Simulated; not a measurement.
# Co_Ga (+1) in a 54-atom cell of GaN (F-43m), part 2 of 2

One charge state (+1) of a substitutional impurity in GaN (F-43m), run in a cell of 54 host atoms with 1 Ga taken out and 1 Co put in.

Plane-wave PAW DFT, r2SCAN; relaxation and single points of a defect supercell at fixed charge in a uniform background.

So far: Starting point; Geometry, r2SCAN.

### Step 3. Single point

Level of this step: plane-wave PAW DFT, r2SCAN; single point of a charged defect supercell on the structure relaxed with r2SCAN; PAW set soft_1.

This run also reports how far each state near the gap is spread, and the spin density at the nuclei.

qp1_M5.point/input.yaml

```yaml
crystal:
  checkpoint: "../qp1_M5.relax.run"
  host: checkpoint
total_charge: 1
basis:
  ecutwfc: 500
  xc_grid: 2
hamiltonian:
  xc: r2scan
  pseudopotentials: { kind: paw, paw: { folder: soft_1 } }
kpoints:
  mp_grid: { grid: [2, 2, 2], shift: [0.5, 0.5, 0.5] }
magnetization:
  spin_polarized: true
  initial_magnetization: 5
  spin_locking: { lock_magnetization: hard }
scf:
  occupations: { method: fixed }
  max_iter: 80
output:
  forces: true
  eigenvalues: true
  charged_corrections:
    epsilon: 6.0
    static_epsilon: 10.56
    defect_position: [0.333333, 0.666667, 0.666667]
  eigenstates: { localisation: true }
  populations: true
  efg: {}
checkpoint:
  read: "../qp1_M5.relax.run"
  write: "../qp1_M5.point.run"
  compress: false
  write_wavefunctions: false
  write_every: 100000
```

On the command line:

```console
$ dft run input.yaml --threads 4 --pin off --max-ram 15073MiB --backend cpu --events-out ev --progress --plain --runs-dir out
```

Numbers of over 12 decimals in the logs are rounded to 6 here.

The program printed:

```text
[...]
Warning: at least one further symmetry operation maps every atom of the structure, as the run holds it, onto an atom to within 3.36e-5 (fractional), and is not used: no operation is sought that the atoms, as the run holds them, miss by more than 2.00e-5, [...]
[...]
crystal.checkpoint: the structure is that of <dir>, a `relax` run, at its step 5: its result, under r2scan at a charge of 1 e; 54 atoms read, 1 with a starting moment; crystal.structure_sha256 for this input is
[...]
Crystal: 54 atoms, lattice volume = 614.353 Å³
Basis set: ecut = 500 eV, 15593 PW (Γ), exchange–correlation on 144×144×144 points (8 copies of the dense FFT grid, shifted against one another)
Bands: 301, of which v1, the nominal top of the filled ones, is band 245 counted from 1 (244 counted from 0)
Symmetry: 1 space group operations
[...]
k-points: 4 of 8 (time reversal used)
[...]
Stability of the state it starts from, as read at its close in the collinear treatment: not read, because the mixer in use, unlike msr1, does not test its closes by its own steps (another_mixer); its run was given moments
Starting moments: Σ|m| = 5 μB on 1 of 54 sites; this step starts from the density that it was given
[...]
SCF iter   1: F=—  HF=-114110.534666 eV  |F-HF|=—  |Δ(HF+E_count)|=         —  Δρ=1.21e-6 (↑9.09e-7 ↓1.21e-6)  dr2=1.64e-8  dr2_τ=9.54e-11  dr2_m=2.59e-9  M=5.000 μB ∫|m|=5.096 μB  β_m=1.20  ethr=1.06e-11  ⟨swp⟩=3.5  Hψ=5966  notcnv=0
[...]
SCF iter   2: F=-114110.534666 eV  HF=-114110.534666 eV  |F-HF|=1.16e-8  |Δ(HF+E_count)|=   1.59e-8  Δρ=1.24e-6 (↑6.28e-7 ↓1.24e-6)  dr2=1.39e-8  dr2_τ=6.69e-11  dr2_m=2.00e-9  M=5.000 μB ∫|m|=5.096 μB  ethr=3.36e-12  ⟨swp⟩=3.0  Hψ=4956  notcnv=0
SCF 1 converged in 2 iterations: F = -114110.534666 eV  dr2 = 1.39e-8
[...]
this state was not tested for a lower state beside it, because the mixer in use, unlike msr1, does not test its closes by its own steps (another_mixer; see scf.mixing.algorithm and scf.lower_state_search)
SCF converged after 2 iterations
Magnetization: 5.0000 μB (247.0000 up, 242.0000 down)
Absolute magnetization: 5.0960 μB (∫|ρ↑−ρ↓|, with the PAW one-centre terms)
[...]
Per-site moments (μB) at R_I (Å): [(2.6202470403737732e-5, 0.801903), (0.000192572, 0.800964), (3.0868739193170185e-5, 0.801913), [... 51 left out ...]
Free energy (F): -114110.534666 eV
[...]
Internal energy: -114110.534666 eV  (E = F + TS)
E sigma→0 (E₀):  -114110.534666 eV
Fermi energy:    9.475810 (↑ 9.475810, ↓ 9.303604) eV
[...]
--- Forces (eV/Å), atoms counted from 1 ---
  atom   1  Ga     0.00234954     0.00037090     0.00023414
  atom   2  N      0.00035633    -0.00001563     0.00017381
  [... 2 atoms left out ...]
  atom   5  Ga     0.00452816    -0.00542623     0.00215954
  [... 7 atoms left out ...]
  atom  13  Ga     0.00420898     0.00530681    -0.00562726
  [... 3 atoms left out ...]
  atom  17  Ga    -0.00396508    -0.00319674    -0.00359883
  atom  18  N     -0.00095570    -0.00052628     0.00081133
  [... 6 atoms left out ...]
  atom  25  Ga     0.00376583     0.00394968    -0.00604274
  [... 4 atoms left out ...]
  atom  30  N      0.00526873    -0.00460741     0.00521286
  atom  31  Ga     0.00532834     0.00334419    -0.00483710
  [... 2 atoms left out ...]
  atom  34  N      0.00542274     0.00454462    -0.00670944
  atom  35  Co    -0.00178983     0.00639668     0.00633518
  atom  36  N     -0.00613957    -0.00686110    -0.00744054
  [... 18 atoms left out ...]
  max |Σ_I F_I| component: 6.89e-3 eV/Å
--- PAW observables at the nuclei: V_zz in 10²¹ V/m², potentials from the cell's mean, atoms counted from 1 ---
  [... 8 lines on atoms farther from the defect left out ...]
  atom   5  Ga V_zz =    +3.138038   η = 0.3174   by run symmetry: allowed
            electrostatic potential = -4135.111712 V   contact ρ = 191345.323997 e/Å³   contact ρ_s (e/Å³): all electrons +0.029652, valence +0.023134
  [... 14 lines on atoms farther from the defect left out ...]
  atom  13  Ga V_zz =    +3.132336   η = 0.3146   by run symmetry: allowed
[...]
atom  17  Ga V_zz =    +3.146096   η = 0.3314   by run symmetry: allowed
[...]
atom  18  N  V_zz =    -0.143757   η = 0.0530   by run symmetry: allowed
[...]
atom  25  Ga V_zz =    +3.127603   η = 0.3180   by run symmetry: allowed
[...]
atom  30  N  V_zz =    -0.137905   η = 0.0668   by run symmetry: allowed
[...]
atom  31  Ga V_zz =    +3.188357   η = 0.3331   by run symmetry: allowed
[...]
atom  34  N  V_zz =    -0.137184   η = 0.0634   by run symmetry: allowed
[...]
atom  35  Co V_zz =    -0.022192   η = 0.8959   by run symmetry: allowed
[...]
atom  36  N  V_zz =    -0.111995   η = 0.0322   by run symmetry: allowed
[...]
--- Charged-cell corrections in eV (Makov–Payne, q = +1.000 e, ε = 6.000 of the electrons, 10.560 with the ions) ---
[...]
E_corr1          = +0.407697  (monopole, q²α_M/2εL)
  F Makov-Payne    = n/a  (the rows are of the electrons' constant alone; dft place-levels tells what screens the charge)
[...]
--- Band table (eV; the first three rows and the last of 8) ---
[...]
[... further k-points left out ...]
--- Löwdin populations: 54 sites ---
  site symbol       q [e]    m [muB]
     0     Ga     12.1494    -0.0008
     1      N      5.7973     0.0004
  [... 2 atoms left out ...]
     4     Ga     12.1638     0.0002
  [... 7 atoms left out ...]
    12     Ga     12.1638     0.0002
  [... 3 atoms left out ...]
    16     Ga     12.1634     0.0007
    17      N      5.8318     0.4143
  [... 6 atoms left out ...]
    24     Ga     12.1638     0.0002
  [... 4 atoms left out ...]
    29      N      5.8318     0.4140
    30     Ga     12.1637     0.0003
  [... 2 atoms left out ...]
    33      N      5.8318     0.4140
    34     Co     15.4486     2.9189
    35      N      5.8310     0.4172
  [... 18 atoms left out ...]
  spilling = 0.001812 (of n_electrons = 489.000000)
```

Run time: 2 min. Hardware: 4 threads of Arm Neoverse V1, shared host; peak memory 4.9 GiB; 7.4 min of CPU time.

States next to the filling edge at the first k-point, on the run's own zero (eigenstates.tsv). The participation number counts the atoms that a state is spread over, of 54; bands count from 0.

| spin | band | energy (eV) | occupation | participation | largest share on | share |
| --- | --- | --- | --- | --- | --- | --- |
| down | 236 | 8.682 | 1.00 | 29.9 | N38 | 0.07 |
| down | 237 | 8.718 | 1.00 | 32.4 | N52 | 0.05 |
| down | 238 | 8.864 | 1.00 | 34.7 | N24 | 0.04 |
| down | 239 | 8.864 | 1.00 | 34.7 | N38 | 0.04 |
| down | 240 | 9.303 | 1.00 | 29.1 | N44 | 0.06 |
| down | 241 | 9.304 | 1.00 | 29.1 | N2 | 0.06 |
| down | 242 | 9.980 | 0.00 | 2.3 | Co35 | 0.65 |
| down | 243 | 9.980 | 0.00 | 2.3 | Co35 | 0.65 |
| down | 244 | 10.811 | 0.00 | 3.3 | Co35 | 0.52 |
| down | 245 | 11.065 | 0.00 | 3.5 | Co35 | 0.49 |
| down | 246 | 11.065 | 0.00 | 3.5 | Co35 | 0.49 |
| up | 241 | 8.783 | 1.00 | 31.6 | N38 | 0.08 |
| up | 242 | 8.923 | 1.00 | 9.8 | N36 | 0.22 |
| up | 243 | 9.056 | 1.00 | 25.3 | N30 | 0.09 |
| up | 244 | 9.056 | 1.00 | 25.3 | N18 | 0.10 |
| up | 245 | 9.476 | 1.00 | 28.1 | N34 | 0.08 |
| up | 246 | 9.476 | 1.00 | 28.1 | N18 | 0.09 |
| up | 247 | 12.313 | 0.00 | 53.4 | N10 | 0.02 |
| up | 248 | 14.081 | 0.00 | 53.1 | N24 | 0.02 |
| up | 249 | 14.172 | 0.00 | 50.4 | Ga9 | 0.03 |
| up | 250 | 14.186 | 0.00 | 50.3 | Ga11 | 0.03 |
| up | 251 | 14.186 | 0.00 | 50.3 | Ga29 | 0.03 |

Under r2SCAN at the first k-point of a 2×2×2 shifted mesh, the highest filled state is spin up, spread over 28 of 54 atoms, and the lowest empty one, 0.50 eV above it, is spin down, spread over 2 of 54 atoms.

Valence electrons by atom (Löwdin), nearest atoms first, with the excess over far atoms of the same element, which can also hold differences between inequivalent host sites (the log counts sites from 0):

| atom | distance from the centre (Å) | electrons | excess |
| --- | --- | --- | --- |
| Co35 | 0.01 | 15.449 | - |
| N18 | 1.90 | 5.832 | 0.038 |
| N36 | 1.91 | 5.831 | 0.038 |
| N30 | 1.91 | 5.832 | 0.038 |
| N34 | 1.92 | 5.832 | 0.038 |
| Ga13 | 3.18 | 12.164 | 0.014 |
| Ga17 | 3.19 | 12.163 | 0.013 |
| Ga5 | 3.19 | 12.164 | 0.014 |

The largest moments in the atoms' spheres: Co35 2.85, N36 0.29, N18 0.29, N30 0.29, N34 0.29, N42 0.03 μB.

Isotropic hyperfine couplings from the contact spin densities (Fermi contact term with core polarisation, no dipolar part), the largest:

| atom | isotope | distance from the centre (Å) | contact spin density (e/Å³) | A (MHz) |
| --- | --- | --- | --- | --- |
| Co35 | 59Co | 0.01 | -2.61 | -82.0 |
| N36 | 14N | 1.91 | 0.914 | 8.8 |
| N18 | 14N | 1.90 | 0.901 | 8.6 |
| N30 | 14N | 1.91 | 0.901 | 8.6 |
| N34 | 14N | 1.92 | 0.900 | 8.6 |
| Ga37 | 69Ga | 5.50 | -0.0928 | -3.0 |
| Ga19 | 69Ga | 5.51 | -0.0905 | -2.9 |
| Ga41 | 69Ga | 5.50 | -0.0905 | -2.9 |
| Ga49 | 69Ga | 5.50 | -0.0905 | -2.9 |
| Ga17 | 69Ga | 3.19 | 0.0713 | 2.3 |

From the caveats of place-levels on the r2SCAN run of this state at a 2×2×2 shifted mesh, each cut to its opening words:

- charge +1 (5 μB): its alignment with the host at atomic sites is doubtful: the mean over the far sites moves by -0.1116 eV from their farther parts to their nearer, more than [...]
- charge +1 (5 μB): flagged: stability check not made

### Step 4. Summary of results

```
charge                                                                 : +1
total moment                                                           : 5.00 μB, locked in the input
energy gained in the first finished relaxation of this state as set up : 1.34 eV, from the randomly displaced start
largest displacement from the ideal sites                              : 0.04 Å
neighbours of Co35                                                     : N 1.91, N 1.91, N 1.91, N 1.91, Ga 3.19, Ga 3.19, Ga 3.19, Ga 3.19, Ga 3.19, Ga 3.19, Ga 3.19, Ga 3.19, Ga 3.19, Ga 3.19 Å
correction by place-levels, image charge and alignment (r2SCAN)        : 0.21 eV
move of Co35 off its site                                              : 0.00 Å
highest filled state at the first k-point                              : spin up, spread over 28 of 54 atoms
lowest empty state at the first k-point                                : 0.50 eV above it, spin down, spread over 2 of 54 atoms
largest moment in an atom's sphere                                     : 2.85 μB on Co35
largest contact hyperfine coupling                                     : -82 MHz (59Co, Co35)
```

In words: At charge +1 the cell relaxes by 1.34 eV from its start (a figure that depends in part on that start) in its first finished relaxation; after the last one (r2SCAN) atoms stand up to 0.04 Å from the ideal sites; at the first k-point the highest filled state is spread over 28 of 54 atoms and the lowest empty one lies 0.50 eV above it. place-levels (r2SCAN) holds charge +1 at 5 μB (lowest), 1 μB (0.08 eV over the lowest) and 3 μB (0.15 eV over the lowest), and puts (+1/0) at 0.14 eV above the valence top, with a gap of 2.17 eV. The energy fell by 1.336 eV from the randomly displaced start; against the sites as typed, N18 ends farthest off, by 0.04 Å, once the mean shift is taken out. Against a neutral run at the same places, place-levels reads the difference in charge as narrow (0.83 Å where it is widest against the cell, wide from 1.35 Å); the carrier so read can be that of either run. Limits: r2SCAN makes the gap too small and tends to spread out bound carriers.

[Logs are printed without paths, hosts, clocks, repeated set-up lines and the standing remarks that a program may print on its own settings, such as how far it seeks lower states.]

[Hosts, paths, dates, database ids (printed as entryN), source tags and the programs' standing remarks are cut or masked in the printed files.]

[A defect's name tells the site on which it was built; relaxed atoms can leave that site.]

[For some hosts the program warned that the k-mesh of the response run may be too coarse for force constants and the static dielectric constant; such warnings are not shown here.]
